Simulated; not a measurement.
# NbAgO3 (Pm-3m): a soft mode frozen in, part 3 of 3

Wanted: the energy along a soft mode of NbAgO3 (Pm-3m) and the structure at the end.

DFT PBEsol, scalar-relativistic, plane waves, PAW; PAW set soft_1.

So far. Step 5 (Energy along the mode, all amplitudes (two of the runs …): The lowest of the steps tried is at 0.14 Å, 4.20 meV/atom below the parent; the bottom of the well need not coincide with a step. Step 7 (The new phase in its own primitive cell): The largest force component left is 0.17 meV/Å and the pressure is 0.000 GPa, within the tolerances set. The cell now holds 12.42 Å³/atom. The relaxed cell has a = 5.596, c = 6.870 Å (conventional setting).

## 8. Modes of the new phase, k-mesh 9×9×9

A relaxed structure may still be a saddle point, so its zone-centre modes are computed. The response to a homogeneous field gives the Born charges and the dielectric tensor, and its change with displacement the Raman tensors.

The input, input.yaml:

```yaml
crystal:
  lattice:
    - [2.7981722123, 1.61552548, 2.2899125125]
    - [-2.7981722123, 1.61552548, 2.2899125125]
    - [0.0, -3.23105096, 2.2899125125]
  atoms:
    - { symbol: Nb, position: [0.0068832997, 0.0068832997, 0.0068832997] }
    - { symbol: Ag, position: [0.5070599673, 0.5070599673, 0.5070599673] }
    - { symbol: O, position: [0.9762235509, 0.9762235509, 0.4827938569] }
    - { symbol: O, position: [0.4827938569, 0.9762235509, 0.9762235509] }
    - { symbol: O, position: [0.9762235509, 0.4827938569, 0.9762235509] }
kpoints:
  mp_grid: { grid: [9, 9, 9] }
hamiltonian:
  xc: pbesol
  pseudopotentials: { kind: paw, paw: { folder: soft_1 }, xc_functional: pbe }
scf:
  occupations: { method: fixed }
output:
  eigenvalues: true
phonons:
  method: dfpt
  dielectric: true
  rigid_motions: translations
  raman: true
```

On the command line:

```console
dft run input.yaml --threads 4 --pin off --max-ram 10240MiB --backend cpu --events-out ev --progress --plain --runs-dir out
```

Numbers of over 12 decimals in the logs are rounded to 6 here.

The log of the run:

```text
[...]
Crystal: 5 atoms, lattice volume = 62.110 Å³
Basis set: ecut = 420 eV, 1213 PW (Γ), exchange–correlation on 54×54×54 points (8 copies of the dense FFT grid, shifted against one another)
Bands: 30, of which v1, the nominal top of the filled ones, is band 25 counted from 1 (24 counted from 0)
Symmetry: 6 space group operations
k-points: 365 of 729 (irreducible under 1 space group operation, time reversal used)
[...]
SCF iter   1: F=—  HF=-13702.970339 eV  |F-HF|=—  |Δ(HF+E_count)|=         —  Δρ=8.12e-2  dr2=4.44e0  ethr=3.10e-3  ⟨swp⟩=4.0  Hψ=35025  notcnv=0  defer=583
[...]
SCF iter  11: F=-13701.873708 eV  HF=-13701.873708 eV  |F-HF|=1.09e-11  |Δ(HF+E_count)|=  9.09e-12  Δρ=2.07e-7  dr2=1.84e-11  ethr=1.00e-12  ⟨swp⟩=11.9  Hψ=57901  notcnv=0
SCF 1 converged in 11 iterations: F = -13701.873708 eV  dr2 = 1.84e-11
[...]
NSCF: frozen V_eff on 13 k-points
DFPT response loops at Γ: preconditioner auto → none (the input reference at scf.mixing.eps_inf says where Resta's filter doesn't serve); β = 0.50; Broyden in place of MSR1
── the response to a field inside a basis, on 10×10×10 k-points: an SCF that follows is theirs, and a resumed run solves both again ──
Bands: 26, of which v1, the nominal top of the filled ones, is band 25 counted from 1 (24 counted from 0)
k-points: 110 of 1000 (time reversal used)
[...]
Eigensolver: Dense (110 Hₖ)
SCF iter   1: F=—  HF=-13701.854781 eV  |F-HF|=—  |Δ(HF+E_count)|=         —  Δρ=3.25e-4  dr2=1.09e-5  ethr=1.00e-1
[...]
SCF iter   7: F=-13701.854790 eV  HF=-13701.854790 eV  |F-HF|=3.64e-12  |Δ(HF+E_count)|=  1.46e-11  Δρ=1.63e-7  dr2=2.34e-11  ethr=1.00e-12
SCF 1 converged in 7 iterations: F = -13701.854790 eV  dr2 = 2.34e-11
[...]
SCF converged after 11 iterations
Free energy (F): -13701.873708 eV
[...]
Internal energy: -13701.873708 eV  (E = F + TS)
E sigma→0 (E₀):  -13701.873708 eV
Fermi energy:    10.487063 eV
[...]
--- Band table (eV; the first three rows and the last of 365) ---
  k-point 0: bands = [... 21 lower, 9.1871, 9.1871, 9.5039, 9.5039, 12.2083, 12.6763, 12.6763, 13.0641, ... 1 higher]
  k-point 1: bands = [... 21 lower, 9.2017, 9.4183, 9.6257, 9.6776, 12.5050, 12.7065, 12.9531, 13.1305, ... 1 higher]
  k-point 2: bands = [... 21 lower, 9.1820, 9.7855, 9.8698, 9.9937, 12.7471, 13.2539, 13.5498, 13.6142, ... 1 higher]
  k-point 364: bands = [... 21 lower, 9.4286, 9.9888, 10.2274, 10.3803, 13.1189, 14.5761, 14.8728, 15.4412, ... 1 higher]
--- Phonons (Γ-DFPT): 7 representative perturbations + reference, on 365 of 729 k-points (Σ response iterations 26) ---
  k mesh reduced under 1 symmetry operation, with k and −k counted as one. Each operation leaves every solved perturbation unchanged. A smaller set is not considered because the run solves the response to a homogeneous field
  ASR residual: 1.138e-4 → 0.000e0 eV/Å²; symmetrization residual: 4.512e-6 eV/Å²
  ASR residual per site (eV/Å²): 5.67e-5 1.01e-4 1.14e-4 1.08e-4 1.08e-4
[...]
ε∞ (high-frequency dielectric tensor):
        7.032127     0.000000     0.000000
        0.000000     7.032127    -0.000000
        0.000000    -0.000000     6.431033
  ε⁰ (static dielectric tensor: ions relaxed, cell fixed):
       89.054866     0.000000     0.000000
        0.000000    89.054866    -0.000000
        0.000000    -0.000000    42.058297
  ε⁰ − ε∞ (ionic part):
       82.022739     0.000000     0.000000
        0.000000    82.022739    -0.000000
        0.000000    -0.000000    35.627264
  softest optical mode at Γ: 60.47 cm⁻¹; the repairs (sum rule, projections) moved no ω² at Γ by more than (1.88 cm⁻¹)²
  Born effective charges Z* (e; rows j = field, columns β = displacement):
    site 0:
         8.60354   -0.00000    0.00000
         0.00000    8.60354   -0.00000
         0.00000   -0.00000    7.43747
    site 1:
         1.57269   -0.00000    0.00000
         0.00000    1.57269   -0.00000
         0.00000   -0.00000    1.50991
    site 2:
        -1.63457   -0.00000    0.00000
         0.00000   -5.14959    2.19063
         0.00000    2.05117   -2.98246
    site 3:
        -4.27083   -1.52205   -1.89714
        -1.52205   -2.51332   -1.09531
        -1.77637   -1.02559   -2.98246
    site 4:
        -4.27083    1.52205    1.89714
         1.52205   -2.51332   -1.09531
         1.77637   -1.02559   -2.98246
  Z* charge neutrality: 1.362e-3 e pre-enforcement
  solved inside a basis spanned on kpoints, on 10×10×10 k-points: ε∞ is read to err by 2.0e-2, Z* by 3.0e-2 e (field_mesh: kpoints solves on kpoints); Z* is corrected for what the basis lacks
  Raman tensors (in the event stream and the table raman_tensors.tsv): an entry may err by 2.7e-1 Å², one of the second-order susceptibility by 2.5e-1 pm/V (basis, points and sum rule); their sum over the sites missed zero by 1.571e-4 Å² ahead of its enforcement
  optical modes at Γ without the LO–TO term, one row a degenerate level:
      ω (cm⁻¹)  modes    IR ((D/Å)²/amu)  static Raman (Å⁴/amu)  depolarisation
         60.47      2             4.9017                 5.2740           0.750
         72.32      1             0.7780                 1.4788           0.521
        116.44      1             0.0000                 0.0000               —
        165.83      2            64.8083               245.7262           0.750
        174.64      2            23.2632               433.0542           0.750
        206.27      1            33.4364              1096.6191           0.020
        538.16      2            91.8843               872.9734           0.750
        597.27      1            36.6909              3183.3788           0.008
  optical modes at Γ + LO–TO along q̂ = [1.0000, 0.0000, 0.0000]:
      ω (cm⁻¹)  modes    IR ((D/Å)²/amu)  static Raman (Å⁴/amu)  depolarisation
         60.47      1             2.4509                 2.6370           0.750
         68.92      1             0.0197                 5.8092           0.750
         72.32      1             0.7780                 1.4788           0.521
        116.44      1             0.0000                 0.0000               —
        165.83      1            32.4042               122.8631           0.750
        172.32      1             0.0017                75.5143           0.750
        174.64      1            11.6316               216.5271           0.750
        206.27      1            33.4364              1096.6191           0.020
        351.79      1             6.2828                 1.1832           0.750
        538.16      1            45.9421               436.4867           0.750
        597.27      1            36.6909              3183.3788           0.008
        802.76      1            86.1247               278.1338           0.750
  optical modes at Γ + LO–TO along q̂ = [0.0000, 1.0000, 0.0000]:
      ω (cm⁻¹)  modes    IR ((D/Å)²/amu)  static Raman (Å⁴/amu)  depolarisation
         60.47      1             2.4509                 2.6370           0.750
         68.92      1             0.0197                 5.8092           0.750
         72.32      1             0.7780                 1.4788           0.521
        116.44      1             0.0000                 0.0000               —
        165.83      1            32.4042               122.8631           0.750
        172.32      1             0.0017                75.5143           0.750
        174.64      1            11.6316               216.5271           0.750
        206.27      1            33.4364              1096.6191           0.020
        351.79      1             6.2828                 1.1832           0.750
        538.16      1            45.9421               436.4867           0.750
        597.27      1            36.6909              3183.3788           0.008
        802.76      1            86.1247               278.1338           0.750
  optical modes at Γ + LO–TO along q̂ = [0.0000, 0.0000, 1.0000]:
      ω (cm⁻¹)  modes    IR ((D/Å)²/amu)  static Raman (Å⁴/amu)  depolarisation
         60.47      2             4.9017                 5.2740           0.750
         76.66      1             0.0186                27.4094           0.000
        116.44      1             0.0000                 0.0000               —
        165.83      2            64.8083               245.7262           0.750
        174.64      2            23.2632               433.0542           0.750
        371.82      1             7.8585                 3.9010           0.716
        538.16      2            91.8843               872.9734           0.750
        799.37      1            63.0282              2341.0809           0.007
```

Elapsed: 9.7 min, on 4 threads of Arm Neoverse V2, shared host; peak memory 2.7 GiB.

Numbers from this step:

* sum-rule residual before enforcement: 1.14e-4 eV/Å²
* miss of the charge sum rule: 0.001362 e
* estimated error of the dielectric tensor: 0.01996
* estimated error of the Born charges: 0.03049 e
* point group: 3m
* highest optical mode at the zone centre (no LO-TO term): 597.3 cm⁻¹
* lowest optical zone-centre mode: 60.47 cm⁻¹
* mean high-frequency dielectric constant: 6.832
* largest Born charge (third of the trace): 8.215 e
* mean static dielectric constant: 73.39
* top of the zone-centre spectrum with the field: 802.8 cm⁻¹

Without the LO-TO term. Patterns of degenerate modes are one choice out of their space. Modes at Γ, with each element's share of the kinetic energy:

```
mode  frequency (cm⁻¹)  symmetry  Nb %  Ag %  O %
   1               0.0  acoustic    37    43   19
   2               0.0  acoustic    37    43   19
   3               0.0  acoustic    37    43   19
   4              60.5         E    24    56   20
   5              60.5         E    24    56   20
   6              72.3        A1    29    57   14
   7             116.4        A2     0     0  100
   8             165.8         E    25     0   75
   9             165.8         E    25     0   75
  10             174.6         E    12     0   88
  11             174.6         E    12     0   88
  12             206.3        A1    30     0   70
  13             538.2         E     2     0   98
  14             538.2         E     2     0   98
  15             597.3        A1     3     0   97
```

Displacements in mode 4 (60.5 cm⁻¹), the largest set to 1:
```
Nb1  0.46 -0.70  0.00
Ag2 -0.65  1.00  0.00
O3   0.61 -0.84  0.04
O4   0.61 -0.95  0.00
O5   0.52 -0.89 -0.05
```

Displacements in mode 9 (165.8 cm⁻¹), the largest set to 1:
```
Nb1  0.47 -0.01  0.00
Ag2 -0.03  0.00  0.00
O3  -0.54  0.03  0.03
O4  -0.98 -0.24  0.86
O5  -1.00  0.28 -0.89
```

Optical modes at the zone centre, without and with the macroscopic field of the longitudinal modes; each column is sorted by frequency, so a row need not hold one and the same mode. Modes with and without the field, by row:

```
rank among optical modes  no field (cm⁻¹)  q along (1, 0, 0) (cm⁻¹)  q along (0, 0, 1) (cm⁻¹)
                       1             60.5                      60.5                      60.5
                       2             60.5                      68.9                      60.5
                       3             72.3                      72.3                      76.7
                       4            116.4                     116.4                     116.4
                       5            165.8                     165.8                     165.8
                       6            165.8                     172.3                     165.8
                       7            174.6                     174.6                     174.6
                       8            174.6                     206.3                     174.6
                       9            206.3                     351.8                     371.8
                      10            538.2                     538.2                     538.2
                      11            538.2                     597.3                     538.2
                      12            597.3                     802.8                     799.4
```

Born charge (rows field, columns displacement) (e), principal values of the symmetric part by kind of site:

```
atom  atoms with these values    low  middle   high   mean
 Nb1                        1   7.44    8.60   8.60   8.21
 Ag2                        1   1.51    1.57   1.57   1.55
  O3                        3  -6.45   -1.68  -1.63  -3.26
```

In full for Nb1:

```
8.60 0.00 0.00
0.00 8.60 0.00
0.00 0.00 7.44
```

High-frequency dielectric tensor:

```
7.03 0.00 0.00
0.00 7.03 0.00
0.00 0.00 6.43
```

Static dielectric tensor (ions relaxed, fixed cell):

```
89.05  0.00  0.00
 0.00 89.05  0.00
 0.00  0.00 42.06
```

Transverse modes. Infrared lines, with heights relative to the strongest:

```
position (cm⁻¹)  label  relative intensity
             60      E                 5.3
             72     A1                 0.8
            116     A2                 0.0
            166      E                  71
            175      E                  25
            206     A1                  36
            538      E                 100
            597     A1                  40
```

Activity x (w_L - w)^4 (n + 1)/w, 532 nm, 300 K; modes without the macroscopic field alone. Lines of the Raman spectrum (strongest = 100):

```
position (cm⁻¹)  label  relative intensity
             60      E                 4.2
             72     A1                 0.8
            116     A2                 0.0
            166      E                  32
            175      E                  52
            206     A1                 100
            538      E                  19
            597     A1                  61
```

Before it was imposed, the acoustic sum rule was missed by 1.1e-4 eV/Å² and the charge sum rule by 0.0014 e. Small misses are needed for a sound result but don't prove that mesh and cutoff are converged. The lowest optical mode is real, 60.5 cm⁻¹.

## 9. Summary of results

- unstable mode of the parent: q = (0, 0, 0), 179i cm⁻¹
- depth at the lowest point sampled: 4.20 meV/atom
- largest atomic shift at that point: 0.14 Å
- space group reached (within 0.01 Å): R3m
- energy gained over the parent (first relaxation, on the mesh of the frozen mode): 6.41 meV/atom
- volume per atom, phase reached: 12.4 Å³
- gap on the k-mesh, phase reached: 1.72 eV
- lowest optical zone-centre mode, phase reached: 60.5 cm⁻¹
- highest optical mode at the zone centre (no LO-TO term), phase reached: 597 cm⁻¹

**Reading.** Along this mode the structure falls into R3m, 6.41 meV/atom below the parent. At the parent's cell the well is 4.201 meV/atom deep on the steps tried, with its lowest point at a shift of 0.14 Å. Relaxing atoms and cell changes the gain by +2.20 meV/atom against the lowest step (energies at zero smearing). The new phase has no imaginary mode at the zone centre of its cell; other wavevectors were not checked. Of the 4 patterns followed to their end from this parent, this one ends 22.5 meV/atom above the lowest, P4/mbm. Another end point lies within 1 meV/atom; how such a difference moves with mesh and cutoff was not tested. Each path keeps the symmetry of its pattern, so a lower phase may lie along a pattern not tried. The PAW files were made for PBE and serve the other functionals too.

[Logs are printed without paths, hosts, clocks, repeated set-up lines and the standing remarks that a program may print on its own settings, such as how far it seeks lower states.]

[Hosts, paths, dates, database ids (printed as entryN), source tags and the programs' standing remarks are cut or masked in the printed files.]
